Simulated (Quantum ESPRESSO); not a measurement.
**Band extrema and thermoelectric coefficients of SrZrO3**

How do electrons and holes move in SrZrO3? Find the band edges, their curvature and the transport coefficients against doping.

Main program and level: Quantum ESPRESSO 7.5; DFT PBEsol, scalar-relativistic, plane waves, GBRV ultrasoft pseudopotentials.

### 1. The starting structure

Symmetry: P4/mbm, No. 127, tetragonal system. The conventional cell has a = 5.783 Å, b = 5.783 Å, c = 4.185 Å, α = 90.00°, β = 90.00°, γ = 90.00°. Sr has 12 O at 2.63 to 3.25 Å nearest. Nearest to Zr lie 6 O at 2.09 Å. O has 2 Zr at 2.09 Å and 4 Sr at 2.89 Å nearest. Nearest to O lie 2 Zr at 2.09 Å and 4 Sr at 2.63 to 3.25 Å. Farther neighbours and most contacts between anions are not listed.

### 2. A first look on a coarse mesh

A cheap first run: it tells metal from semiconductor and sets the mesh and the occupations of what follows.

Contents of probe.in:

```
 &control
    calculation='scf',
    prefix='x',
    outdir='./tmp',
    pseudo_dir='./pseudo',
    tprnfor=.true.,
    tstress=.true.,
    verbosity='high',
 /
 &system
    ibrav=0,
    nat=10,
    ntyp=3,
    ecutwfc=45.0,
    ecutrho=270.0,
    occupations='smearing',
    smearing='gaussian',
    degauss=0.01,
 /
 &electrons
    conv_thr=1.0d-07,
    mixing_beta=0.7,
    electron_maxstep=100,
 /
ATOMIC_SPECIES
 Sr     87.6200  Sr.upf
 Zr     91.2240  Zr.upf
 O      15.9990  O.upf
CELL_PARAMETERS angstrom
     5.782965880    0.000000000    0.000000000
     0.000000000    5.782965880    0.000000000
     0.000000000    0.000000000    4.185185490
ATOMIC_POSITIONS crystal
 Sr     0.000000000   0.500000000   0.000000000
 Sr     0.500000000   0.000000000   0.000000000
 Zr     0.500000000   0.500000000   0.500000000
 Zr     0.000000000   0.000000000   0.500000000
 O      0.500000000   0.500000000   0.000000000
 O      0.000000000   0.000000000   0.000000000
 O      0.804274650   0.695725350   0.500000000
 O      0.195725350   0.304274650   0.500000000
 O      0.304274650   0.804274650   0.500000000
 O      0.695725350   0.195725350   0.500000000
K_POINTS automatic
 4 4 4 0 0 0
```

Command:

```
$ OMP_NUM_THREADS=1 mpirun -n 4 pw.x -nk 4 -in probe.in > probe.out
```

What it wrote:

```text
Program PWSCF v.7.5

     This program is part of the open-source Quantum ESPRESSO suite
     for quantum simulation of materials; please cite
         "P. Giannozzi et al., J. Phys.:Condens. Matter 21 395502 (2009);
         "P. Giannozzi et al., J. Phys.:Condens. Matter 29 465901 (2017);
         "P. Giannozzi et al., J. Chem. Phys. 152 154105 (2020);
     in publications or presentations arising from this work. More details at

     Message from routine setup:
     using ibrav=0 with symmetry is DISCOURAGED, use correct ibrav instead

     G-vector sticks info
     --------------------
     sticks:   dense  smooth     PW     G-vecs:    dense   smooth      PW
     Sum        2561    1709    505                70825    38469    6139

     Using Slab Decomposition

     bravais-lattice index     =            0
     lattice parameter (alat)  =      10.9282  a.u.
     unit-cell volume          =     944.5231 (a.u.)^3
     number of atoms/cell      =           10
     number of atomic types    =            3
     number of electrons       =        80.00
     number of Kohn-Sham states=           48
     kinetic-energy cutoff     =      45.0000  Ry
     charge density cutoff     =     270.0000  Ry
     scf convergence threshold =      1.0E-07
     mixing beta               =       0.7000
     number of iterations used =            8  plain     mixing
     Exchange-correlation= SLA  PW   PSX  PSC
                           (   1   4  10   8   0   0   0)

     celldm(1)=  10.928222  celldm(2)=   0.000000  celldm(3)=   0.000000
     celldm(4)=   0.000000  celldm(5)=   0.000000  celldm(6)=   0.000000

     crystal axes: (cart. coord. in units of alat)
               a(1) = (   1.000000   0.000000   0.000000 )
               a(2) = (   0.000000   1.000000   0.000000 )
               a(3) = (   0.000000   0.000000   0.723709 )

     reciprocal axes: (cart. coord. in units 2 pi/alat)
               b(1) = (  1.000000  0.000000  0.000000 )
               b(2) = (  0.000000  1.000000  0.000000 )
               b(3) = (  0.000000  0.000000  1.381771 )

     PseudoPot. # 1 for Sr read from file:
     ./pseudo/Sr.upf
     Pseudo is Ultrasoft + core correction, Zval = 10.0
     Using radial grid of  883 points,  6 beta functions with:
                l(1) =   0
                l(2) =   0
                l(3) =   1
                l(4) =   1
                l(5) =   2
                l(6) =   2
     Q(r) pseudized with  6 coefficients,  rinner =    1.400   1.400   1.400
                                                       1.400   1.400

     PseudoPot. # 2 for Zr read from file:
     ./pseudo/Zr.upf
     Pseudo is Ultrasoft + core correction, Zval = 12.0
     Using radial grid of  887 points,  6 beta functions with:
                l(1) =   0
                l(2) =   0
                l(3) =   1
                l(4) =   1
                l(5) =   2
                l(6) =   2
     Q(r) pseudized with  6 coefficients,  rinner =    1.200   1.200   1.200
                                                       1.200   1.200

     PseudoPot. # 3 for O  read from file:
     ./pseudo/O.upf
     Pseudo is Ultrasoft + core correction, Zval =  6.0
     Using radial grid of  737 points,  5 beta functions with:
                l(1) =   0
                l(2) =   0
                l(3) =   1
                l(4) =   1
                l(5) =   2
     Q(r) pseudized with  8 coefficients,  rinner =    0.900   0.900   0.900
                                                       0.900   0.900

     atomic species   valence    mass     pseudopotential
     Sr               10.00    87.62000     Sr( 1.00)
     Zr               12.00    91.22400     Zr( 1.00)
     O                 6.00    15.99900     O ( 1.00)

     16 Sym. Ops., with inversion, found ( 8 have fractional translation)

                                    s                        frac. trans.

      isym =  1     identity

 cryst.   s( 1) = (     1          0          0      )
                  (     0          1          0      )
                  (     0          0          1      )

 cart.    s( 1) = (  1.0000000  0.0000000  0.0000000 )
                  (  0.0000000  1.0000000  0.0000000 )
                  (  0.0000000  0.0000000  1.0000000 )

      isym =  2     180 deg rotation - cart. axis [0,0,1]

 cryst.   s( 2) = (    -1          0          0      )
                  (     0         -1          0      )
                  (     0          0          1      )

 cart.    s( 2) = ( -1.0000000  0.0000000  0.0000000 )
                  (  0.0000000 -1.0000000  0.0000000 )
                  (  0.0000000  0.0000000  1.0000000 )

      isym =  3     180 deg rotation - cart. axis [0,1,0]

 cryst.   s( 3) = (    -1          0          0      )    f =(  0.5000000 )
                  (     0          1          0      )       (  0.5000000 )
                  (     0          0         -1      )       (  0.0000000 )

 cart.    s( 3) = ( -1.0000000  0.0000000  0.0000000 )    f =(  0.5000000 )
                  (  0.0000000  1.0000000  0.0000000 )       (  0.5000000 )
                  (  0.0000000  0.0000000 -1.0000000 )       (  0.0000000 )

      isym =  4     180 deg rotation - cart. axis [1,0,0]

 cryst.   s( 4) = (     1          0          0      )    f =( -0.5000000 )
                  (     0         -1          0      )       (  0.5000000 )
                  (     0          0         -1      )       (  0.0000000 )

 cart.    s( 4) = (  1.0000000  0.0000000  0.0000000 )    f =( -0.5000000 )
                  (  0.0000000 -1.0000000  0.0000000 )       (  0.5000000 )
                  (  0.0000000  0.0000000 -1.0000000 )       (  0.0000000 )

      isym =  5     180 deg rotation - cart. axis [1,1,0]

 cryst.   s( 5) = (     0          1          0      )    f =( -0.5000000 )
                  (     1          0          0      )       (  0.5000000 )
                  (     0          0         -1      )       (  0.0000000 )

 cart.    s( 5) = (  0.0000000  1.0000000  0.0000000 )    f =( -0.5000000 )
                  (  1.0000000  0.0000000  0.0000000 )       (  0.5000000 )
                  (  0.0000000  0.0000000 -1.0000000 )       (  0.0000000 )

      isym =  6     180 deg rotation - cart. axis [1,-1,0]

 cryst.   s( 6) = (     0         -1          0      )    f =(  0.5000000 )
                  (    -1          0          0      )       (  0.5000000 )
                  (     0          0         -1      )       (  0.0000000 )

 cart.    s( 6) = (  0.0000000 -1.0000000  0.0000000 )    f =(  0.5000000 )
[...]
k = 0.0000-0.5000 0.0000 (  4808 PWs)   bands (ev):

[...]
occupation numbers
[...]
k = 0.0000-0.5000 0.3454 (  4816 PWs)   bands (ev):

[...]
occupation numbers
[...]
k = 0.0000-0.5000-0.6909 (  4808 PWs)   bands (ev):

[...]
occupation numbers
[...]
k = 0.2500 0.2500 0.0000 (  4827 PWs)   bands (ev):

[...]
occupation numbers
[...]
k = 0.2500 0.2500 0.3454 (  4809 PWs)   bands (ev):

[...]
occupation numbers
[...]
k = 0.2500 0.2500-0.6909 (  4802 PWs)   bands (ev):

[...]
occupation numbers
[...]
k = 0.2500-0.5000 0.0000 (  4834 PWs)   bands (ev):

[...]
occupation numbers
[...]
k = 0.2500-0.5000 0.3454 (  4826 PWs)   bands (ev):

[...]
occupation numbers
[...]
k = 0.2500-0.5000-0.6909 (  4776 PWs)   bands (ev):

[...]
occupation numbers
[...]
k =-0.5000-0.5000 0.0000 (  4816 PWs)   bands (ev):

[...]
occupation numbers
[...]
k =-0.5000-0.5000 0.3454 (  4812 PWs)   bands (ev):

[...]
occupation numbers
[...]
k =-0.5000-0.5000-0.6909 (  4816 PWs)   bands (ev):

[...]
7.7653   7.7653   7.8778   7.8778   8.3443   8.3443   8.8566   8.8566
    14.4679  14.4679  14.8249  14.8249  15.5449  15.5449  16.1455  16.1455

     occupation numbers
     1.0000   1.0000   1.0000   1.0000   1.0000   1.0000   1.0000   1.0000
     1.0000   1.0000   1.0000   1.0000   1.0000   1.0000   1.0000   1.0000
     1.0000   1.0000   1.0000   1.0000   1.0000   1.0000   1.0000   1.0000
     1.0000   1.0000   1.0000   1.0000   1.0000   1.0000   1.0000   1.0000
     1.0000   1.0000   1.0000   1.0000   1.0000   1.0000   1.0000   1.0000
     0.0000   0.0000   0.0000   0.0000   0.0000   0.0000   0.0000   0.0000

     the Fermi energy is    10.4852 ev

!    total energy              =    -533.33663176 Ry
     estimated scf accuracy    <       0.00000002 Ry
     smearing contrib. (-TS)   =      -0.00000000 Ry
     internal energy E=F+TS    =    -533.33663176 Ry

     The total energy is F=E-TS. E is the sum of the following terms:
     one-electron contribution =    -113.40250073 Ry
     hartree contribution      =     100.84633537 Ry
     xc contribution           =    -115.35450459 Ry
     ewald contribution        =    -405.42596181 Ry

     convergence has been achieved in  10 iterations

     negative rho (up, down):  2.643E-01 0.000E+00

     Forces acting on atoms (cartesian axes, Ry/au):

     atom    1 type  1   force =     0.00000000    0.00000000    0.00000000
     atom    2 type  1   force =     0.00000000    0.00000000    0.00000000
     atom    3 type  2   force =     0.00000000    0.00000000    0.00000000
     atom    4 type  2   force =     0.00000000    0.00000000    0.00000000
     atom    5 type  3   force =     0.00000000    0.00000000    0.00000000
     atom    6 type  3   force =     0.00000000    0.00000000    0.00000000
     atom    7 type  3   force =     0.00150739   -0.00150739    0.00000000
     atom    8 type  3   force =    -0.00150739    0.00150739    0.00000000
     atom    9 type  3   force =     0.00150739    0.00150739    0.00000000
     atom   10 type  3   force =    -0.00150739   -0.00150739    0.00000000
     The non-local contrib.  to forces
     atom    1 type  1   force =     0.00000000    0.00000000    0.00000000
     atom    2 type  1   force =     0.00000000    0.00000000    0.00000000
     atom    3 type  2   force =     0.00000000    0.00000000   -0.00000000
     atom    4 type  2   force =     0.00000000    0.00000000    0.00000000
     atom    5 type  3   force =     0.00000000    0.00000000   -0.00000000
     atom    6 type  3   force =     0.00000000    0.00000000    0.00000000
[...]
The ionic contribution  to forces
[...]
The local contribution  to forces
[...]
The core correction contribution to forces
[...]
The Hubbard contrib.    to forces
[...]
The SCF correction term to forces
[...]
atom    3 type  2   force =     0.00000000   -0.00000000    0.00000000
     atom    4 type  2   force =     0.00000000    0.00000000    0.00000000
     atom    5 type  3   force =     0.00000000    0.00000000   -0.00000000
     atom    6 type  3   force =     0.00000000    0.00000000   -0.00000000
     atom    7 type  3   force =    -0.00000369    0.00000369   -0.00000000
     atom    8 type  3   force =     0.00000369   -0.00000369   -0.00000000
     atom    9 type  3   force =    -0.00000369   -0.00000369   -0.00000000
     atom   10 type  3   force =     0.00000369    0.00000369   -0.00000000

     Total force =     0.004264     Total SCF correction =     0.000010

     Computing stress (Cartesian axis) and pressure

     negative rho (up, down):  2.643E-01 0.000E+00
          total   stress  (Ry/bohr**3)                   (kbar)     P=      -25.18
  -0.00016343   0.00000000   0.00000000          -24.04        0.00        0.00
   0.00000000  -0.00016343   0.00000000            0.00      -24.04        0.00
   0.00000000   0.00000000  -0.00018660            0.00        0.00      -27.45

     kinetic stress (kbar)  19271.59      0.00      0.00
                                0.00  19271.59      0.00
                                0.00      0.00  19298.22

     local   stress (kbar)  -7605.25     -0.00      0.00
                               -0.00  -7605.25      0.00
                                0.00      0.00  -8467.32

     nonloc. stress (kbar)   9329.28      0.00      0.00
                                0.00   9329.28      0.00
                                0.00      0.00   9315.96

     hartree stress (kbar)   5200.35      0.00     -0.00
                                0.00   5200.35     -0.00
                               -0.00     -0.00   5305.64

     exc-cor stress (kbar)    398.74      0.00     -0.00
                                0.00    398.74     -0.00
                               -0.00     -0.00    401.00

     corecor stress (kbar)  -5325.07     -0.00     -0.00
                               -0.00  -5325.07     -0.00
                               -0.00     -0.00  -5325.11

     ewald   stress (kbar) -21293.69     -0.00     -0.00
                               -0.00 -21293.69     -0.00
                               -0.00     -0.00 -20555.84

     hubbard stress (kbar)      0.00      0.00      0.00
                                0.00      0.00      0.00
                                0.00      0.00      0.00

     DFT-D   stress (kbar)      0.00      0.00      0.00
[...]
XDM     stress (kbar)      0.00      0.00      0.00
[...]
dft-nl  stress (kbar)      0.00      0.00      0.00
                                0.00      0.00      0.00
                                0.00      0.00      0.00

     TS-vdW  stress (kbar)      0.00      0.00      0.00
                                0.00      0.00      0.00
                                0.00      0.00      0.00

     MDB     stress (kbar)      0.00      0.00      0.00
                                0.00      0.00      0.00
                                0.00      0.00      0.00

     3D-RISM stress (kbar)      0.00      0.00      0.00
                                0.00      0.00      0.00
                                0.00      0.00      0.00

     Writing all to output data dir ./tmp/x.save/ :
     XML data file, charge density, pseudopotentials, collected wavefunctions

   JOB DONE.
```

The job ended after 35 s (4 MPI ranks of Arm Neoverse V1, shared host; peak memory 0.19 GiB).

A gap read on the k-mesh alone can miss the band edges.

This step gave:

```
free energy                  : -7256.4145 eV
energy per atom              : -725.6415 eV
volume per atom              : 14.00 Å³
pressure                     : -2.518 GPa
gap on the ground-state mesh : 3.235 eV
```

The cell starts stretched (-2.5 GPa), and the mesh shows a gap of 3.23 eV.

(Part 1 of 7 ends here.)

[Launcher and loader lines and one remark on files are left out of these logs.]

[Logs are printed without paths, hosts, clocks, repeated set-up lines and the standing remarks that a program may print on its own settings, such as how far it seeks lower states.]

[Hosts, paths, dates, database ids (printed as entryN), source tags and the programs' standing remarks are cut or masked in the printed files.]
